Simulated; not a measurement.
# Carriers in MoS2, part 2 of 3

Wanted: the gap, valleys, effective masses and constant-relaxation-time transport of MoS2.

DFT PBEsol, scalar-relativistic, plane waves, PAW; PAW set soft_1.

So far, gap on the ground-state mesh (eV): step 2 (a first look on a coarse mesh) 0.897; step 3 (relaxing cell and atoms, k-mesh 9×9×9, smearing width 0.02 eV) 1.10. The relaxed cell has a = 3.143, c = 18.847 Å (conventional setting).

## Step 4: Tight relaxation

The runs that follow take small differences, which need a base closer to rest than an ordinary relaxation gives.

The input, input.yaml:

```yaml
crystal:
  lattice:
    - [1.5715978785, 0.9073624582, 6.2821694832]
    - [-1.5715978785, 0.9073624582, 6.2821694832]
    - [0.0, -1.8147249164, 6.2821694832]
  atoms:
    - { symbol: Mo, position: [0.0001013984, 0.0001013984, 0.0001013984] }
    - { symbol: S, position: [0.2507737241, 0.2507737241, 0.2507737241] }
    - { symbol: S, position: [0.4161248774, 0.4161248774, 0.4161248774] }
kpoints:
  mp_grid: { grid: [9, 9, 9] }
hamiltonian:
  xc: pbesol
  pseudopotentials: { kind: paw, paw: { folder: soft_1 }, xc_functional: pbe }
scf:
  occupations: { method: fixed }
output:
  forces: true
  stress: true
  eigenvalues: true
relax:
  adjacent_minimum: "off"
  f_tol: 0.001
  max_steps: 60
  cell: { stress_tol: 0.01 }
```

Command:

```bash
$ dft run input.yaml --threads 8 --pin off --max-ram 16384MiB --backend cpu --events-out ev --progress --plain --runs-dir out
```

Numbers of over 12 decimals in the logs are rounded to 6 here.

What it wrote:

```text
[...]
Crystal: 3 atoms, lattice volume = 53.751 Å³
Basis set: ecut = 420 eV, 1029 PW (Γ), FFT grids on a1−a3, a2−a3, a3, exchange–correlation on 48×48×90 points (8 copies of the dense FFT grid, shifted against one another)
Bands: 17, of which v1, the nominal top of the filled ones, is band 13 counted from 1 (12 counted from 0)
Symmetry: 6 space group operations
[...]
--- Relaxed structure (1 steps of the walk, 1 accepted, 1 SCFs on fresh bases) ---
[...]
cell:  # Å, volume = 53.7506 Å³
    - [1.571598, 0.907362, 6.2821694832]
    - [-1.571598, 0.907362, 6.2821694832]
    - [0.0, -1.814725, 6.2821694832]
  atoms:
    - { symbol: Mo, position: [0.0001013984, 0.0001013984, 0.0001013984] }
    - { symbol: S, position: [0.2507737241, 0.2507737241, 0.2507737241] }
    - { symbol: S, position: [0.416125, 0.416125, 0.416125] }
[key lines of the parts left out:]
SCF converged after 10 iterations
Free energy (F): -6670.200001 eV
Fermi energy:    10.656474 eV
P = ⅓ Tr σ = 0.0020 GPa (0.020 kbar)
```

Wall time 2.7 s (8 threads of Arm Neoverse V2, shared host); peak memory 0.48 GiB; 19 s of CPU time.

Little changed from the start: no atom moved by 0.005 Å and no cell edge by 0.1 %.

This step gave:

| Quantity | Value |
| --- | --- |
| pressure | 0.001951 GPa |

## Step 5: Bands over the whole zone

A mesh of 12×12×12 points at fixed density shows where the extrema lie and feeds the interpolation.

input.yaml, the sections that differ from step 4:

```yaml
kpoints:
  mp_grid: { grid: [9, 9, 9] }
  band_path:
    path:
      - [[0.0, 0.0, 0.0], [-0.5, -0.5, -0.5], [-0.5, -0.18057423, -0.81942577]]
      - [[-0.18057423, 0.18057423, -0.5], [0.0, 0.0, -0.5], [0.0, 0.0, 0.0], [0.0, 0.34028712, -0.34028712]]
      - [[-0.34028712, 0.0, -0.65971288], [-0.5, 0.0, -0.5], [0.0, 0.0, 0.0]]
    npoints: 8
scf:
  occupations: { method: gaussian, width: 0.01 }
  n_extra_bands: 9
output:
  eigenvalues: true
  boltztrap: { nscf_kmesh: [12, 12, 12] }
checkpoint:
  read: start.run
  write: ck
  compress: false
  write_wavefunctions: false
  write_every: 100000
# crystal, hamiltonian: as in step 4
# relax: removed
```

What it wrote:

```text
Warning: checkpoint.read: basis.xc_grid differs: saved 2, current 1 (points along each axis for each point of the dense box; where the key is left out runs that use forces, runs that use the stress, dielectric runs by a finite field, finite-displacement phonons, runs of phonons.displacement_patterns under a GGA or a meta-GGA, phonons by method: dfpt, dielectric runs by the response, runs on support functions, runs on [...]
[...]
Crystal: 3 atoms, lattice volume = 53.751 Å³
Basis set: ecut = 420 eV, 1029 PW (Γ), FFT grids on a1−a3, a2−a3, a3
Bands: 22, of which v1, the nominal top of the filled ones, is band 13 counted from 1 (12 counted from 0)
Symmetry: 6 space group operations
[...]
k-points: 85 of 729 (time reversal used)
[...]
SCF iter   3: F=-6670.200028 eV  HF=-6670.200028 eV  |F-HF|=1.63e-9  |Δ(HF+E_count)|=   1.17e-9  Δρ=1.54e-6  dr2=2.01e-9  ethr=1.71e-11  ⟨swp⟩=1.0  Hψ=4966  notcnv=0
SCF 1 converged in 3 iterations: F = -6670.200028 eV  dr2 = 2.01e-9
[...]
NSCF: frozen V_eff on 59 k-points
[...]
SCF converged after 3 iterations
Free energy (F): -6670.200028 eV
[...]
Internal energy: -6670.200028 eV  (E = F + TS)
E sigma→0 (E₀):  -6670.200028 eV
Fermi energy:    11.207182 eV
[...]
--- Band table (eV; the first three rows and the last of 85) ---
  k-point 0: bands = [... 9 lower, 8.5753, 8.5753, 9.3500, 9.5153, 12.8944, 12.8944, 13.2626, 13.2626, ... 5 higher]
  k-point 1: bands = [... 9 lower, 7.8737, 8.2804, 9.4501, 9.6929, 12.6572, 12.7919, 13.0537, 13.2109, ... 5 higher]
  k-point 2: bands = [... 9 lower, 7.6837, 8.1709, 9.2036, 9.3618, 11.9958, 12.6714, 13.1940, 13.7740, ... 5 higher]
  k-point 84: bands = [... 9 lower, 7.6244, 8.3045, 8.7051, 10.3620, 12.7260, 12.9382, 12.9449, 13.2958, ... 5 higher]
```

Run time: 3.3 s. Hardware: 8 threads; peak memory 0.48 GiB.

Electronic bands along the path, in eV, zero at the Fermi level of the run; v1 is the highest filled band, c1 the lowest empty one:

| point | v4 | v3 | v2 | v1 | c1 | c2 | c3 | c4 |
| --- | --- | --- | --- | --- | --- | --- | --- | --- |
| Γ | -2.63 | -2.63 | -1.86 | -1.69 | 1.69 | 1.69 | 2.06 | 2.06 |
| halfway | -3.12 | -2.62 | -2.62 | -0.84 | 1.72 | 1.72 | 2.01 | 2.01 |
| T | -3.78 | -2.61 | -2.61 | -0.54 | 1.76 | 1.76 | 1.95 | 1.95 |
| halfway | -4.45 | -3.12 | -2.33 | -1.93 | 1.05 | 1.41 | 1.71 | 3.15 |
| H2 | -4.76 | -4.20 | -3.28 | -1.17 | 0.68 | 1.82 | 2.60 | 3.88 |
| jump to H0 | -4.76 | -4.20 | -3.28 | -1.17 | 0.68 | 1.82 | 2.60 | 3.88 |
| halfway | -4.27 | -3.58 | -3.00 | -1.48 | 1.04 | 1.93 | 2.22 | 3.59 |
| L | -4.39 | -2.84 | -1.98 | -1.91 | 1.26 | 1.65 | 3.01 | 3.12 |
| halfway | -3.67 | -2.88 | -2.13 | -1.99 | 0.77 | 1.38 | 2.16 | 2.69 |
| Γ | -2.63 | -2.63 | -1.86 | -1.69 | 1.69 | 1.69 | 2.06 | 2.06 |
| halfway | -4.22 | -3.12 | -2.00 | -1.95 | 0.46 | 1.41 | 1.86 | 3.28 |
| S0 | -4.77 | -4.14 | -3.32 | -1.16 | 0.65 | 1.82 | 2.59 | 3.90 |
| jump to S2 | -4.77 | -4.14 | -3.32 | -1.16 | 0.65 | 1.82 | 2.59 | 3.90 |
| halfway | -4.45 | -3.58 | -3.19 | -1.43 | 1.16 | 2.06 | 2.55 | 3.19 |
| F | -4.33 | -3.35 | -2.12 | -1.74 | 1.22 | 1.79 | 2.57 | 3.48 |
| halfway | -3.64 | -2.91 | -2.43 | -1.85 | 0.90 | 1.27 | 2.11 | 2.82 |
| Γ | -2.63 | -2.63 | -1.86 | -1.69 | 1.69 | 1.69 | 2.06 | 2.06 |

On this path the gap is indirect, 1.00 eV, with the valence top at T and the conduction bottom between Γ and S0. The least direct gap is 1.81 eV.

## Step 6: Locating the extrema

An extremum need not lie on a mesh point. Small steps around each candidate give slope and curvature, and a Newton step moves towards the true extremum.

input.yaml, the sections that differ from step 5:

```yaml
kpoints:
  mp_grid: { grid: [9, 9, 9] }
output:
  eigenvalues: true
  eigenstates:
    kpoints:
      - [0.0, 0.166666667, -0.166666667]
      - [0.024305889, 0.142360778, -0.166666667]
      - [0.014033012, 0.180699678, -0.19473269]
      - [0.097158259, 0.263824926, -0.069508407]
      - [0.027109697, 0.159402645, -0.186512342]
      - [0.007264021, 0.13955697, -0.146820991]
      - [0.085888123, 0.218181072, -0.097965403]
      - [-0.051514405, 0.080778544, -0.235367931]
      [... 30 more points cut here ...]
# crystal, hamiltonian, scf, checkpoint: as in step 5
```

What it wrote:

```text
[...]
Crystal: 3 atoms, lattice volume = 53.751 Å³
Basis set: ecut = 420 eV, 1029 PW (Γ), FFT grids on a1−a3, a2−a3, a3
Bands: 22, of which v1, the nominal top of the filled ones, is band 13 counted from 1 (12 counted from 0)
Symmetry: 6 space group operations
[...]
k-points: 85 of 729 (time reversal used)
[...]
SCF iter   3: F=-6670.200028 eV  HF=-6670.200028 eV  |F-HF|=1.63e-9  |Δ(HF+E_count)|=   1.17e-9  Δρ=1.54e-6  dr2=2.01e-9  ethr=1.71e-11  ⟨swp⟩=1.0  Hψ=4966  notcnv=0
SCF 1 converged in 3 iterations: F = -6670.200028 eV  dr2 = 2.01e-9
[...]
SCF converged after 3 iterations
Free energy (F): -6670.200028 eV
[...]
Internal energy: -6670.200028 eV  (E = F + TS)
E sigma→0 (E₀):  -6670.200028 eV
Fermi energy:    11.207182 eV
[...]
--- Band table (eV; the first three rows and the last of 85) ---
  k-point 0: bands = [... 9 lower, 8.5753, 8.5753, 9.3500, 9.5153, 12.8944, 12.8944, 13.2626, 13.2626, ... 5 higher]
  k-point 1: bands = [... 9 lower, 7.8737, 8.2804, 9.4501, 9.6929, 12.6572, 12.7919, 13.0537, 13.2109, ... 5 higher]
  k-point 2: bands = [... 9 lower, 7.6837, 8.1709, 9.2036, 9.3618, 11.9958, 12.6714, 13.1940, 13.7740, ... 5 higher]
  k-point 84: bands = [... 9 lower, 7.6244, 8.3045, 8.7051, 10.3620, 12.7260, 12.9382, 12.9449, 13.2958, ... 5 higher]
```

Run time: 1.5 s. Hardware: 8 threads; peak memory 0.49 GiB.

## Step 7: Search between mesh points

input.yaml, the sections that differ from step 6:

```yaml
output:
  eigenvalues: true
  eigenstates:
    kpoints:
      - [0.0, 0.179975057, -0.179975057]
      - [0.008101963, 0.171873094, -0.179975057]
      - [0.004677671, 0.184652728, -0.189330398]
      - [0.032386086, 0.212361143, -0.147588971]
      - [0.009036566, 0.177553717, -0.186590282]
      - [0.00242134, 0.170938491, -0.173359832]
      - [0.028629374, 0.197146525, -0.157074636]
      - [-0.017171468, 0.151345683, -0.202875478]
      - [0.026208034, 0.206183091, -0.163689861]
      - [-0.019592809, 0.160382248, -0.209490703]
      - [-0.008101963, 0.18807702, -0.179975057]
      - [-0.004677671, 0.175297387, -0.170619716]
      - [-0.032386086, 0.147588971, -0.212361143]
      - [-0.009036566, 0.182396397, -0.173359832]
      - [-0.00242134, 0.189011623, -0.186590282]
      - [-0.028629374, 0.162803589, -0.202875478]
      - [0.017171468, 0.208604431, -0.157074636]
      - [-0.026208034, 0.153767023, -0.196260253]
      - [0.019592809, 0.199567866, -0.150459411]
# crystal, kpoints, hamiltonian, scf, checkpoint: as in step 6
```

What it wrote:

```text
[...]
Crystal: 3 atoms, lattice volume = 53.751 Å³
Basis set: ecut = 420 eV, 1029 PW (Γ), FFT grids on a1−a3, a2−a3, a3
Bands: 22, of which v1, the nominal top of the filled ones, is band 13 counted from 1 (12 counted from 0)
Symmetry: 6 space group operations
[...]
k-points: 85 of 729 (time reversal used)
[...]
--- Band table (eV; the first three rows and the last of 85) ---
  k-point 0: bands = [... 9 lower, 8.5753, 8.5753, 9.3500, 9.5153, 12.8944, 12.8944, 13.2626, 13.2626, ... 5 higher]
  k-point 1: bands = [... 9 lower, 7.8737, 8.2804, 9.4501, 9.6929, 12.6572, 12.7919, 13.0537, 13.2109, ... 5 higher]
  k-point 2: bands = [... 9 lower, 7.6837, 8.1709, 9.2036, 9.3618, 11.9958, 12.6714, 13.1940, 13.7740, ... 5 higher]
  k-point 84: bands = [... 9 lower, 7.6244, 8.3045, 8.7051, 10.3620, 12.7260, 12.9382, 12.9449, 13.2958, ... 5 higher]
[key lines of the parts left out:]
SCF converged after 3 iterations
Free energy (F): -6670.200028 eV
Fermi energy:    11.207182 eV
```

Elapsed: 1.4 s, on 8 threads; peak memory 0.48 GiB; 9.3 s of CPU time.

## Step 8: Effective masses

The curvature is taken from levels at small steps around each extremum, in 13 directions and at two step lengths.

input.yaml, the sections that differ from step 7:

```yaml
output:
  eigenvalues: true
  eigenstates:
    kpoints:
      - [0.0, 0.180023213, -0.180023213]
      - [0.002001021, 0.178022193, -0.180023213]
      - [0.00115529, 0.181178503, -0.182333793]
      - [0.007998707, 0.18802192, -0.172024506]
      - [0.002231848, 0.179425191, -0.18165704]
      - [0.000598022, 0.177791365, -0.178389387]
      - [0.007070875, 0.184264218, -0.174367273]
      - [-0.004241004, 0.172952338, -0.185679153]
      [... 151 more points cut here ...]
# crystal, kpoints, hamiltonian, scf, checkpoint: as in step 7
```

What it wrote:

```text
[...]
Crystal: 3 atoms, lattice volume = 53.751 Å³
Basis set: ecut = 420 eV, 1029 PW (Γ), FFT grids on a1−a3, a2−a3, a3
Bands: 22, of which v1, the nominal top of the filled ones, is band 13 counted from 1 (12 counted from 0)
Symmetry: 6 space group operations
[...]
k-points: 85 of 729 (time reversal used)
[...]
SCF iter   3: F=-6670.200028 eV  HF=-6670.200028 eV  |F-HF|=1.63e-9  |Δ(HF+E_count)|=   1.17e-9  Δρ=1.54e-6  dr2=2.01e-9  ethr=1.71e-11  ⟨swp⟩=1.0  Hψ=4966  notcnv=0
SCF 1 converged in 3 iterations: F = -6670.200028 eV  dr2 = 2.01e-9
[...]
SCF converged after 3 iterations
Free energy (F): -6670.200028 eV
[...]
Internal energy: -6670.200028 eV  (E = F + TS)
E sigma→0 (E₀):  -6670.200028 eV
Fermi energy:    11.207182 eV
[...]
--- Band table (eV; the first three rows and the last of 85) ---
  k-point 0: bands = [... 9 lower, 8.5753, 8.5753, 9.3500, 9.5153, 12.8944, 12.8944, 13.2626, 13.2626, ... 5 higher]
  k-point 1: bands = [... 9 lower, 7.8737, 8.2804, 9.4501, 9.6929, 12.6572, 12.7919, 13.0537, 13.2109, ... 5 higher]
  k-point 2: bands = [... 9 lower, 7.6837, 8.1709, 9.2036, 9.3618, 11.9958, 12.6714, 13.1940, 13.7740, ... 5 higher]
  k-point 84: bands = [... 9 lower, 7.6244, 8.3045, 8.7051, 10.3620, 12.7260, 12.9382, 12.9449, 13.2958, ... 5 higher]
```

It took 2.7 s on 8 threads; peak memory 0.49 GiB; 20 s of CPU time.

Numbers from this step:

```yaml
gap: 0.988 eV
least_direct_gap_at_the_extrema: 2.299 eV
```

Principal masses from central differences at 0.008 and 0.03 1/Å; none where several bands meet, where no mass tensor could be fitted or where the gap at the point is too small for a parabola; further search points (duplicates, points on the flank of a listed extremum, points without a mass tensor) are left out. Band extrema:

| band | point | k1 | k2 | k3 | valleys in the zone | degeneracy | E - E_VBM (eV) | direct gap there (eV) | m1 (m_e) | m2 (m_e) | m3 (m_e) | DOS mass of one valley (m_e) | conductivity mass (m_e) | non-parabolicity (1/eV) |
| --- | --- | --- | --- | --- | --- | --- | --- | --- | --- | --- | --- | --- | --- | --- |
| conduction | (0,0.18,-0.18) | 0 | 0.18 | -0.18 | 6 | 1 | 0.988 | 2.401 | 0.538 | 0.609 | 0.792 | 0.638 | 0.63 | - |
| valence | T | -0.5 | -0.5 | -0.5 | 1 | 1 | 0 | 2.299 | 0.818 | 0.847 | 0.847 | 0.837 | 0.837 | - |

Cartesian directions of the cell. Directional masses, by row:

| band | point | branch from the edge | offset from the edge (eV) | m along 100 (m_e) | m along 010 (m_e) | m along 001 (m_e) | m along 110 (m_e) | m along 101 (m_e) | m along 011 (m_e) | m along 111 (m_e) |
| --- | --- | --- | --- | --- | --- | --- | --- | --- | --- | --- |
| conduction | (0,0.18,-0.18) | 1 | 0 | 0.735 | 0.646 | 0.538 | 0.773 | 0.638 | 0.596 | 0.696 |
| valence | T | 1 | 0 | 0.846 | 0.846 | 0.816 | 0.846 | 0.833 | 0.833 | 0.838 |

The refined gap is 0.988 eV, 114 meV under the value on the ground-state mesh, which misses an extremum.

(Continued in part 3 of 3.)

[Launcher and loader lines and one remark on files are left out of these logs.]

[Logs are printed without paths, hosts, clocks, repeated set-up lines and the standing remarks that a program may print on its own settings, such as how far it seeks lower states.]

[Hosts, paths, dates, database ids (printed as entryN), source tags and the programs' standing remarks are cut or masked in the printed files.]
